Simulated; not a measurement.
**Magnetic state of hypothetical TlCrO2 from several starts**

Wanted: the moments of hypothetical TlCrO2 and the energy of each order that was tried.

Program: an electronic-structure code. Level of theory: PBEsol with U = 2.1 eV on Cr d; plane-wave spin-polarised DFT, collinear, default PAW files, relaxation of atoms and cell. Results are calculated unless marked as measured.

**1. The structure**

The structure is trigonal, space group P-3m1 (No. 164). The conventional cell has a = 3.611 Å, b = 3.611 Å, c = 6.983 Å, α = 90.00°, β = 90.00°, γ = 120.00°. Cr has 6 O at 2.45 Å nearest. Nearest to Tl lie 6 O at 3.04 Å. O has 3 Cr at 2.45 Å nearest. invented: TlCrTe2 (P-3m1) with O for Te. Farther neighbours and most contacts between anions are not listed.

**2. Coarse relaxation**

Cell and atoms are relaxed together, until forces and stress fall under their thresholds.

File input.yaml:

```yaml
crystal:
  lattice:
    - [3.610625, 0.0, 0.0]
    - [-1.805312, 3.126893, 0.0]
    - [0.0, 0.0, 6.983358]
  atoms:
    - { symbol: Cr, position: [0.0, 0.0, 0.5], spin: 3.0 }
    - { symbol: Tl, position: [0.0, 0.0, 0.0] }
    - { symbol: O, position: [0.66666667, 0.33333333, 0.68330262] }
    - { symbol: O, position: [0.33333333, 0.66666667, 0.31669738] }
magnetization:
  spin_polarized: true
kpoints:
  mp_grid: { grid: [6, 6, 2] }
hamiltonian:
  xc: pbesol
  hubbard: { sites: [{ species: Cr, l: d, u_eff: 2.1 }] }
scf:
  occupations: { method: fermi_dirac, width: 0.1 }
  lower_state_search: "off"
relax:
  adjacent_minimum: "off"
  f_tol: 0.05
  max_steps: 40
  cell: { stress_tol: 0.5 }
```

Launch:

```sh
> dft run input.yaml --threads 2 --pin off --max-ram 5120MiB --backend cpu --events-out ev --progress --plain --runs-dir out
```

Numbers of over 12 decimals in the logs are rounded to 6 here.

The log of the run:

```text
Cr: projections on atomic orbitals take those of the free atom [Ne] 3s2 3p6 3d5 4s1, of charge +0.00 (hamiltonian.pseudopotentials.projection_atoms); the dataset's partial waves leave at most 7.0e-7 of an orbital's norm unspanned inside its sphere
Tl: projections on atomic orbitals take those of the free atom [Xe 4f14] 5d10 6s2 6p1, of charge +0.00 (hamiltonian.pseudopotentials.projection_atoms); the dataset's partial waves leave at most 3.0e-5 of an orbital's norm unspanned inside its sphere
O: projections on atomic orbitals take those of the free atom [He] 2s2 2p4, of charge +0.00 (hamiltonian.pseudopotentials.projection_atoms); the dataset's partial waves leave at most 1.9e-8 of an orbital's norm unspanned inside its sphere
Engine: dft, aarch64-unknown-linux-gnu
Pseudopotentials: kind: paw
Pseudopotential: Cr, paw, valence charge 14, recommended cutoff 420 eV (normal), Cr.paw
Pseudopotential: Tl, paw, valence charge 13, recommended cutoff 420 eV (normal), Tl.paw
Pseudopotential: O, paw, valence charge 6, recommended cutoff 420 eV (normal), O.paw
Functional definition: PBEsol
  exchange = pbesol_x
  correlation = pbesol_c
Crystal: 4 atoms, lattice volume = 78.842 Å³
Basis set: ecut = 420 eV, 1535 PW (Γ), exchange–correlation on 50×50×96 points (8 copies of the dense FFT grid, shifted against one another)
Bands: 26, of which v1, the nominal top of the filled ones, is band 20 counted from 1 (19 counted from 0)
Symmetry: 12 space group operations
Space group: P-3m1 (ITA 164), of the structure as read, at distance tolerance 4.3e-5 Å
Magnetic group: BNS 164.85 (UNI 1315), of the structure as read, at distance tolerance 4.3e-5 Å
k-points: 14 of 72
Non-local potential: Cr, projectors of the file, l = 0: 3, l = 1: 2, l = 2: 3, l = 3: 1
Non-local potential: Tl, projectors of the file, l = 0: 2, l = 1: 2, l = 2: 2, l = 3: 1
Non-local potential: O, projectors of the file, l = 0: 2, l = 1: 2, l = 2: 1
PAW form: soft (Blöchl's): semilocal exchange-correlation on the pseudo side does not see the compensation charge
PAW frozen core: Cr, regenerated for the run's functional, and the local potential with it (the file was generated under x = pbe(κ = 0.804, μ = 0.219515), c = pbe(β = 0.066725))
PAW frozen core: Tl, regenerated for the run's functional, and the local potential with it (the file was generated under x = pbe(κ = 0.804, μ = 0.219515), c = pbe(β = 0.066725))
PAW frozen core: O, regenerated for the run's functional, and the local potential with it (the file was generated under x = pbe(κ = 0.804, μ = 0.219515), c = pbe(β = 0.066725))
PAW one-centre angular grid: Cr, 590 points (default); XC on 64 Gauss nodes
PAW one-centre angular grid: Tl, 590 points (default); XC on 64 Gauss nodes
PAW one-centre angular grid: O, 110 points (default); XC on 64 Gauss nodes
Initial density: superposition of atomic densities (chi_scale 0.1, normalization cell, long waves kept (reshape's long-wave potential 0.72 eV rms))
Starting moments: Σ|m| = 3 μB on 1 of 4 sites
Initial wavefunctions: pseudopotential atomic-orbital guess
Functional: x = pbesol(κ = 0.804, μ = 0.123457), c = pbesol(β = 0.046)
SCF iter   1: F=—  HF=-15763.286686 eV  |F-HF|=—  |Δ(HF+E_count)|=         —  Δρ=6.12e-2 (↑6.12e-2 ↓5.40e-2)  dr2=1.58e1  dr2_m=4.15e-1  M=2.755 μB ∫|m|=3.766 μB  β_m=0.30  ethr=3.10e-3  ⟨swp⟩=5.6  Hψ=2768  notcnv=0
preconditioner: auto → Kerker (q_TF=auto, 2.426 Å⁻¹)  [metal: Δε(μ)=0.026 eV  Ē_g=10.698 eV  σ=0.100 eV  W_gap=0.06  n_scr=22 (ndim 8)  ℏωp=23.3 eV  f_vac=0.004  D(μ)=4.01/eV (n_scr^D=36)]
spin=Collinear: Kerker preconditioning applied to the charge; magnetization (m = ρ↑ − ρ↓) channel mixes plain (no charge-response kernel on spin).
[...]
relax step   2: F+E_penalty+E_count = -15763.94955501 eV  Δ(F+E_penalty+E_count) = -1.964e0 eV  max|allowed force component| = 1.428e0 eV/Å  Δτ_max = 0.1333 Å  P = -20.727 GPa  Ω = 67.880 Å³  energy of the carried Pulay correction = +2.756e-2 eV  (9 SCF iters, dr2 threshold 4.00e-7 eV, accepted)
[...]
relax step   4: F+E_penalty+E_count = -15765.63522595 eV  Δ(F+E_penalty+E_count) = -4.670e-1 eV  max|allowed force component| = 2.360e-1 eV/Å  Δτ_max = 0.0345 Å  P = -0.569 GPa  Ω = 52.623 Å³  energy of the carried Pulay correction = +7.360e-2 eV  (9 SCF iters, dr2 threshold 4.00e-7 eV, accepted)
[...]
relax step   6: F+E_penalty+E_count = -15765.66668855 eV  Δ(F+E_penalty+E_count) = -3.477e-4 eV  max|allowed force component| = 9.074e-2 eV/Å  Δτ_max = 0.0136 Å  P = -0.261 GPa  Ω = 52.304 Å³  energy of the carried Pulay correction = +7.467e-2 eV  (7 SCF iters, dr2 threshold 4.00e-7 eV, accepted)
[...]
relax step   8: F+E_penalty+E_count = -15765.65178203 eV  Δ(F+E_penalty+E_count) = +1.552e-2 eV  max|allowed force component| = 2.662e-3 eV/Å  Δτ_max = 0.0000 Å  P = -0.478 GPa  Ω = 52.309 Å³  stress off target by 5.00e-1 GPa  SCF on the basis re-selected at this cell (its energy is not comparable with the rows above)  (6 SCF iters)
basis re-selected at this cell: Δ(F+E_penalty+E_count) = +1.552e-2 eV, ΔP = -0.512 GPa vs the last step (what re-selecting the basis moved, of the pressure what is left beyond the Pulay correction that the steps carried, after the strain that the cell walked since its last selection, with what the two solves' SCF thresholds leave and, on support functions, any second-order correction that the steps lacked; it is no measure of the basis error at this ecutwfc). The dense FFT grid was sized anew with the basis: this SCF ran on 24×24×45 points, the steps before it on 25×25×48, so part of this shift can come from that change (see relax.cell in the input reference). [rest of the remark cut]
SCF converged after 6 iterations
Magnetization: 2.8359 μB (20.9180 up, 18.0820 down)
Absolute magnetization: 3.0962 μB (∫|ρ↑−ρ↓|, with the PAW one-centre terms)
Spin contamination: 0.0588 ħ² per cell (⟨S²⟩ above its minimum at these occupations)
Per-site moments (μB) at R_I (Å): [(2.386214, 0.826411), (0.016454, 1.195537), (-0.054793, 0.826411), (-0.054793, 0.826411)]
Free energy (F): -15765.651782 eV
Harris-Foulkes:  -15765.651782 eV  (|F-HF|=1.46e-11)
Internal energy: -15765.620225 eV  (E = F + TS)
E sigma→0 (E₀):  -15765.636003 eV
Entropy (-TS):   -0.031557 eV (-7.889 meV/atom)
Fermi energy:    11.649425 eV
--- Per-component energies (eV) ---
  E_band       = -186.471620
  E_kinetic    = 1022.114541
  E_local      = -3327.112794  (includes V_loc(G=0)·N_el)
  E_nonlocal   = 497.670571
  E_hartree    = 1354.969372
  E_xc         = -512.619140
  E_vxc        = -506.034526  (∫ρ·V_xc dr)
  E_hubbard    = 1.288907  (on-site DFT+U / exact-exchange correction)
  E_vhub       = -2.021039  (the Hubbard potential's part of the band-sum identity)
  E_paw        = -11488.410881  (= ΣΔE_a)
  E_vpaw       = -581.032915  (= ΣTr[D̂ρ^β])
  E_aug_tail   = 0.005110  (compensation charges beyond the density's cutoff)
  E_ewald      = -3313.794750
  E_core_change = 0.268840  (= ΣΔE_core)
  E_smearing   = -0.031557  (= −TS)
  E_closure    = 0.000000  (closes the sum)
  Σ components = -15765.651782   (vs F -15765.651782, Δ=0.00e0)
--- Forces (eV/Å), atoms counted from 1 ---
  atom   1  Cr     0.00000000    -0.00000000     0.00000000
  atom   2  Tl     0.00000000     0.00000000     0.00000000
  atom   3  O     -0.00000000     0.00000000    -0.00266228
  atom   4  O      0.00000000     0.00000000     0.00266228
  max |Σ_I F_I| component: 9.25e-18 eV/Å
--- Stress (GPa, compression-positive) ---
       -0.499589       0.000000       0.000000
        0.000000      -0.499589      -0.000000
        0.000000      -0.000000      -0.434251
  P = ⅓ Tr σ = -0.4778 GPa (-4.778 kbar)
Occupation matrices written to <dir>
--- Relaxed structure (7 steps of the walk, 7 accepted, 1 SCFs on fresh bases) ---
  F+E_penalty+E_count = -15765.65178203 eV   max|allowed force component| = 2.662e-3 eV/Å   (the final SCF, on the basis selected at the relaxed cell)
  cell:  # Å, volume = 52.3094 Å³
    - [3.033367, -2.425224149872994e-7, 0]
    - [-1.516683, 2.626973, 0]
    - [0, 0, 6.564462]
  atoms:
    - { symbol: Cr, position: [0, 0, 0.500000] }
    - { symbol: Tl, position: [0, 0, -4.9681642441267e-19] }
    - { symbol: O, position: [0.666667, 0.333333, 0.648212] }
    - { symbol: O, position: [0.333333, 0.666667, 0.351788] }
```

Wall time 13 s (2 threads of Arm Neoverse V2, shared host); peak memory 0.41 GiB.

The steps of the relaxation:

```
step  energy less that of the first step (eV)  largest force component (eV/Å)  pressure (GPa)  volume (Å³)
   1                                   0.0000                          1.9064          -21.62        78.84
   2                                  -1.9639                          1.4281          -20.73        67.88
   3                                  -3.1826                          0.5752          -13.98        59.45
   4                                  -3.6496                          0.2360           -0.57        52.62
   5                                  -3.6807                          0.1361            1.17        52.01
   6                                  -3.6810                          0.0907           -0.26        52.30
   7                                  -3.6817                          0.0033            0.03        52.31
  8*                                  -3.6661                          0.0027           -0.48        52.31
```

Relaxation steps marked * repeat the geometry before them on a plane-wave basis chosen anew for their cell, so energy and pressure can jump there.

The run keeps the 12 symmetry operations that it works with, so distortions that break them were not tested.

```csv
cell as run,before,after,change
a (Å),3.611,3.033,-16.0 %
b (Å),3.611,3.033,-16.0 %
c (Å),6.983,6.564,-6.0 %
volume (Å³/atom),19.71,13.08,-33.7 %
```

The atoms that moved most (Å, as changes of fractional coordinates times the final cell):

```
atom     dx     dy      dz  length
  O4  0.000  0.000   0.230   0.230
  O3  0.000  0.000  -0.230   0.230
```

Final coordinates:

```xyz
4
Lattice="3.0334 0.0000 0.0000 -1.5167 2.6270 0.0000 0.0000 0.0000 6.5645" Properties=species:S:1:pos:R:3 pbc="T T T"
Cr    0.0000    0.0000    3.2822
Tl    0.0000    0.0000    0.0000
O     1.5167    0.8757    4.2552
O     0.0000    1.7513    2.3093
```

The relaxation ends with a largest force component of 0.0027 eV/Å and a pressure of -0.48 GPa.

**3. Relaxing the structure**

This relaxation starts from the cell in which the run before ended, with a plane-wave basis chosen for that cell.

input.yaml, the sections that differ from step 2:

```yaml
crystal:
  lattice:
    - [3.03336655, -2.4e-07, 0.0]
    - [-1.51668307, 2.62697261, 0.0]
    - [0.0, 0.0, 6.56446173]
  atoms:
    - { symbol: Cr, position: [0.0, 0.0, 0.5], spin: 3.0 }
    - { symbol: Tl, position: [0.0, 0.0, 0.0] }
    - { symbol: O, position: [0.66666667, 0.33333333, 0.64821163] }
    - { symbol: O, position: [0.33333333, 0.66666667, 0.35178837] }
kpoints:
  mp_grid: { grid: [8, 8, 4] }
relax:
  adjacent_minimum: "off"
  f_tol: 0.01
  max_steps: 60
  cell: {}
# magnetization, hamiltonian, scf: as in step 2
```

The log of the run:

```text
[...]
Crystal: 4 atoms, lattice volume = 52.309 Å³
Basis set: ecut = 420 eV, 1017 PW (Γ), exchange–correlation on 48×48×90 points (8 copies of the dense FFT grid, shifted against one another)
Bands: 26, of which v1, the nominal top of the filled ones, is band 20 counted from 1 (19 counted from 0)
Symmetry: 12 space group operations
[...]
k-points: 35 of 256
[...]
Starting moments: Σ|m| = 3 μB on 1 of 4 sites
[...]
SCF iter   1: F=—  HF=-15770.369017 eV  |F-HF|=—  |Δ(HF+E_count)|=         —  Δρ=1.57e-1 (↑1.57e-1 ↓5.62e-2)  dr2=6.44e1  dr2_m=1.58e0  M=1.206 μB ∫|m|=1.780 μB  β_m=0.30  ethr=3.10e-3  ⟨swp⟩=6.0  Hψ=7462  notcnv=0
[...]
SCF iter  15: F=-15765.614640 eV  HF=-15765.614640 eV  |F-HF|=2.46e-8  |Δ(HF+E_count)|=   2.93e-8  Δρ=4.27e-6 (↑4.27e-6 ↓1.96e-6)  dr2=3.42e-8  dr2_m=1.78e-9  M=2.859 μB ∫|m|=3.106 μB  ethr=2.56e-10  ⟨swp⟩=3.1  Hψ=4714  notcnv=0
SCF 1 converged in 15 iterations: F = -15765.614640 eV  dr2 = 3.42e-8
[...]
relax step   1: F+E_penalty+E_count = -15765.61464042 eV  Δ(F+E_penalty+E_count) = +0.000e0 eV  max|allowed force component| = 6.929e-2 eV/Å  Δτ_max = 0.0000 Å  P = -0.062 GPa  Ω = 52.309 Å³  (15 SCF iters, dr2 threshold 1.00e-7 eV, accepted)
[...]
relax step   2: F+E_penalty+E_count = -15765.61746783 eV  Δ(F+E_penalty+E_count) = -2.827e-3 eV  max|allowed force component| = 1.364e-2 eV/Å  Δτ_max = 0.0174 Å  P = +1.368 GPa  Ω = 51.459 Å³  energy of the carried Pulay correction = +2.981e-3 eV  (7 SCF iters, dr2 threshold 4.00e-7 eV, rejected (line search))
[...]
relax step   4: F+E_penalty+E_count = -15765.61877895 eV  Δ(F+E_penalty+E_count) = -2.359e-4 eV  max|allowed force component| = 1.963e-3 eV/Å  Δτ_max = 0.0015 Å  P = +0.031 GPa  Ω = 52.041 Å³  energy of the carried Pulay correction = +9.348e-4 eV  (5 SCF iters, dr2 threshold 1.79e-8 eV, accepted)
[...]
relax step   5: F+E_penalty+E_count = -15765.61795201 eV  Δ(F+E_penalty+E_count) = +8.269e-4 eV  max|allowed force component| = 1.969e-3 eV/Å  Δτ_max = 0.0000 Å  P = +0.006 GPa  Ω = 52.041 Å³  stress off target by 3.75e-2 GPa  SCF on the basis re-selected at this cell (its energy is not comparable with the rows above)  (6 SCF iters)
[...]
SCF converged after 6 iterations
Magnetization: 2.8834 μB (20.9417 up, 18.0583 down)
Absolute magnetization: 3.1251 μB (∫|ρ↑−ρ↓|, with the PAW one-centre terms)
[...]
Per-site moments (μB) at R_I (Å): [(2.409278, 0.828179), (0.018885, 1.185494), (-0.049114, 0.828179), (-0.049114, 0.828179)]
Free energy (F): -15765.617952 eV
[...]
Internal energy: -15765.588980 eV  (E = F + TS)
E sigma→0 (E₀):  -15765.603466 eV
Entropy (-TS):   -0.028972 eV (-7.243 meV/atom)
Fermi energy:    11.813585 eV
[...]
--- Forces (eV/Å), atoms counted from 1 ---
  atom   1  Cr    -0.00000000     0.00000000     0.00000000
  atom   2  Tl     0.00000000     0.00000000     0.00000000
  atom   3  O      0.00000000     0.00000000     0.00196885
  atom   4  O     -0.00000000    -0.00000000    -0.00196885
  max |Σ_I F_I| component: 2.78e-17 eV/Å
--- Stress (GPa, compression-positive) ---
        0.028317       0.000000      -0.000000
       -0.000000       0.028317      -0.000000
       -0.000000      -0.000000      -0.037532
  P = ⅓ Tr σ = 0.0064 GPa (0.064 kbar)
Occupation matrices written to <dir>
--- Relaxed structure (4 steps of the walk, 3 accepted, 1 SCFs on fresh bases) ---
[...]
cell:  # Å, volume = 52.0414 Å³
    - [3.040920, -2.389503175927468e-7, -1.2744989531333495e-18]
    - [-1.520460, 2.633514, 1.27449895313335e-18]
    - [-2.7581233877794453e-18, 1.592403569364233e-18, 6.498430]
  atoms:
    - { symbol: Cr, position: [0, 0, 0.500000] }
    - { symbol: Tl, position: [0, 0, 0] }
    - { symbol: O, position: [0.666667, 0.333333, 0.649868] }
    - { symbol: O, position: [0.333333, 0.666667, 0.350132] }
```

It took 14 s on 2 threads; peak memory 0.44 GiB.

The steps of the relaxation:

```
step  energy less that of the first step (eV)  largest force component (eV/Å)  pressure (GPa)  volume (Å³)
   1                                   0.0000                          0.0693           -0.06        52.31
   2                                  -0.0028                          0.0136            1.37        51.46
   3                                  -0.0039                          0.0123           -0.07        52.10
   4                                  -0.0041                          0.0020            0.03        52.04
  5*                                  -0.0033                          0.0020            0.01        52.04
```

Relaxation steps marked * repeat the geometry before them on a plane-wave basis chosen anew for their cell, so energy and pressure can jump there. Relaxation step 2 was tried and not accepted.

Forces are held to the 12 operations that the run works with; a distortion that breaks them can't arise in this run.

| conventional cell, symmetrised | before | after | change |
| --- | --- | --- | --- |
| a (Å) | 3.033 | 3.041 | +0.2 % |
| b (Å) | 3.033 | 3.041 | +0.2 % |
| c (Å) | 6.564 | 6.498 | -1.0 % |
| volume (Å³/atom) | 13.08 | 13.01 | -0.5 % |

The atoms that moved most (Å, as changes of fractional coordinates times the final cell):

| atom | dx | dy | dz | length |
| --- | --- | --- | --- | --- |
| O3 | 0.000 | 0.000 | 0.011 | 0.011 |
| O4 | 0.000 | 0.000 | -0.011 | 0.011 |

Final coordinates:

```cif
data_structure
_symmetry_space_group_name_H-M 'P 1'
_symmetry_Int_Tables_number 1
_cell_length_a 3.0409
_cell_length_b 3.0409
_cell_length_c 6.4984
_cell_angle_alpha 90.000
_cell_angle_beta 90.000
_cell_angle_gamma 120.000
_cell_volume 52.04
loop_
_atom_site_label
_atom_site_type_symbol
_atom_site_fract_x
_atom_site_fract_y
_atom_site_fract_z
_atom_site_occupancy
Cr1 Cr 0.00000 0.00000 0.50000 1
Tl2 Tl 0.00000 0.00000 0.00000 1
O3 O 0.66667 0.33333 0.64987 1
O4 O 0.33333 0.66667 0.35013 1
```

The relaxation ends with a largest force component of 0.0020 eV/Å and a pressure of 0.01 GPa.

**4. Start 1: ferro +**

The first start has every moment pointing the same way.

input.yaml, the sections that differ from step 3:

```yaml
crystal:
  lattice:
    - [3.04091968, -2.4e-07, 0.0]
    - [-1.52045963, 2.63351382, 0.0]
    - [0.0, 0.0, 6.49843017]
  atoms:
    - { symbol: Cr, position: [0.0, 0.0, 0.5], spin: 3.0 }
    - { symbol: Tl, position: [0.0, 0.0, 0.0] }
    - { symbol: O, position: [0.66666667, 0.33333333, 0.64986752] }
    - { symbol: O, position: [0.33333333, 0.66666667, 0.35013248] }
scf:
  occupations: { method: fermi_dirac, width: 0.1 }
checkpoint:
  write: ground.run
  compress: false
  write_wavefunctions: false
  write_every: 100000
# magnetization, kpoints, hamiltonian: as in step 3
# relax: removed
```

The log of the run:

```text
[...]
Crystal: 4 atoms, lattice volume = 52.041 Å³
Basis set: ecut = 420 eV, 993 PW (Γ)
Bands: 26, of which v1, the nominal top of the filled ones, is band 20 counted from 1 (19 counted from 0)
Symmetry: 12 space group operations
[...]
k-points: 35 of 256
[...]
Starting moments: Σ|m| = 3 μB on 1 of 4 sites
[...]
SCF iter   1: F=—  HF=-15769.658859 eV  |F-HF|=—  |Δ(HF+E_count)|=         —  Δρ=1.74e-1 (↑1.74e-1 ↓4.22e-2)  dr2=5.64e1  dr2_m=3.09e0  M=1.307 μB ∫|m|=1.878 μB  β_m=0.30  ethr=3.10e-3  ⟨swp⟩=6.0  Hψ=7452  notcnv=0
[...]
SCF iter   7: F=—  HF=-15765.560906 eV  |F-HF|=—  |Δ(HF+E_count)|=   3.82e-2  Δρ=3.77e-3 (↑3.77e-3 ↓2.06e-3)  dr2=1.26e-2  dr2_m=1.82e-3  M=2.847 μB ∫|m|=3.163 μB  β_m=0.30  ethr=2.58e-4  ⟨swp⟩=2.1  Hψ=2366  notcnv=0  defer=47
[...]
spin-set hold released at iteration 7 (site moments contracting): the magnetisation degrees of freedom join the quasi-Newton model from the next iteration; the mixer history was flushed
SCF iter   8: F=—  HF=-15765.586748 eV  |F-HF|=—  |Δ(HF+E_count)|=   2.58e-2  Δρ=2.28e-3 (↑2.28e-3 ↓1.40e-3)  dr2=4.24e-3  dr2_m=6.58e-4  M=2.863 μB ∫|m|=3.162 μB  β_m=0.65  ethr=3.23e-5  ⟨swp⟩=1.3  Hψ=2158  notcnv=0  defer=47
[...]
SCF iter  15: F=-15765.617958 eV  HF=-15765.617958 eV  |F-HF|=3.92e-8  |Δ(HF+E_count)|=   8.39e-9  Δρ=2.75e-6 (↑2.75e-6 ↓2.14e-6)  dr2=4.43e-8  dr2_m=5.43e-10  M=2.883 μB ∫|m|=3.124 μB  ethr=2.56e-10  ⟨swp⟩=2.0  Hψ=3449  notcnv=0
SCF 1 converged in 15 iterations: F = -15765.617958 eV  dr2 = 4.43e-8
[...]
SCF converged after 15 iterations
Magnetization: 2.8834 μB (20.9417 up, 18.0583 down)
Absolute magnetization: 3.1250 μB (∫|ρ↑−ρ↓|, with the PAW one-centre terms)
[...]
Per-site moments (μB) at R_I (Å): [(2.409255, 0.828179), (0.018884, 1.185494), (-0.049113, 0.828179), (-0.049113, 0.828179)]
Free energy (F): -15765.617958 eV
[...]
Internal energy: -15765.588980 eV  (E = F + TS)
E sigma→0 (E₀):  -15765.603469 eV
Entropy (-TS):   -0.028978 eV (-7.245 meV/atom)
Fermi energy:    11.813621 eV
[...]
Occupation matrices written to <dir>
```

Run time: 4 s. Hardware: 2 threads; peak memory 0.4 GiB; 7.6 s of CPU time.

In the SCF lines HF is the Harris–Foulkes energy and dr2 the Hartree energy of the density residual, in eV; the loop may stop once dr2 is under the threshold and the program's other checks hold. Hψ counts applications of the Hamiltonian.

Site moment by atom:

```
atom  site moment (μB)
 Cr1              2.41
 Tl2              0.02
  O3             -0.05
  O4             -0.05
```

The run ends ferromagnetic, with moments up to 2.41 μB.

[end of part 1 of 2]

[Logs and program files are shortened in this print: banners, set-up blocks, solver, clock and traceback lines can be left out without a mark of their own.]

[Logs are printed without paths, hosts, clocks, repeated set-up lines and the standing remarks that a program may print on its own settings, such as how far it seeks lower states.]

[Hosts, paths, dates, database ids (printed as entryN), source tags and the programs' standing remarks are cut or masked in the printed files.]

[Where a cell is said to come from a database of computed structures, the database is the Materials Project.]
